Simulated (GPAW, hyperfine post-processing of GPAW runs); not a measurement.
# Reading the 119Sn spectrum of MnSnO3

Calculated values: DFT, revPBE+U, plane-wave PAW, GPAW setups, collinear spin, scalar-relativistic (GPAW), contact and point-dipole shifts scaled to 330 K with Θ = 0 K (a pure Curie law); spin-only moments, above the ordering temperature.

```xyz
10
Lattice="2.6793 1.5469 4.8349 -2.6793 1.5469 4.8349 0.0000 -3.0938 4.8349" Properties=species:S:1:pos:R:3 pbc="T T T"
Sn    0.0000    0.0000    2.1931
Sn    0.0000    0.0000   12.3116
Mn    0.0000    0.0000    5.2463
Mn    0.0000    0.0000    9.2583
O     0.8842   -1.7573    8.4321
O     1.0797    1.6443    8.4321
O    -1.9639    0.1129    8.4321
O    -0.8842    1.7573    6.0726
O    -1.0797   -1.6443    6.0726
O     1.9639   -0.1129    6.0726
```

119Sn MAS at 9.4 T (150.1 MHz), 40 kHz, 330 K; contact and dipolar shift alone, no orbital or quadrupolar part; lines under 1.5 % of the strongest are left out. NMR lines, with heights relative to the strongest:

```csv
position (ppm),intensity
136717.2,2.7
136983.8,15
137250.3,76
137516.8,100
137783.3,48
138049.9,12
138316.4,53
138582.9,29
138849.4,17
139116.0,5.4
139382.5,1.5
```

Q: Find the isotropic shifts among the lines and assign them to the Sn sites.

Sidebands are spaced by 267 ppm (the spinning rate over the resonance of 150.1 MHz). An isotropic line need not be the tallest: it is the area-weighted centre of its own family of sidebands, and the one that stays put when the rate is changed. Isotropic shifts: 137783 ppm for atom 1 and the 1 atom equivalent to it (10 Mn through links of 87° (3), 117° (3), 127° (3) and 137° (3)), reduced anisotropy 1243 ppm.

Run time: 62 s on 4 MPI ranks of Arm Neoverse V1, shared host (GPAW, SCF, revPBE+U, spin-polarised, MnSnO3, 10 atoms, k-mesh 4×4×4, cutoff 500 eV).

[Logs are printed without paths, hosts, clocks, repeated set-up lines and the standing remarks that a program may print on its own settings, such as how far it seeks lower states.]

[Hosts, paths, dates, database ids (printed as entryN), source tags and the programs' standing remarks are cut or masked in the printed files.]
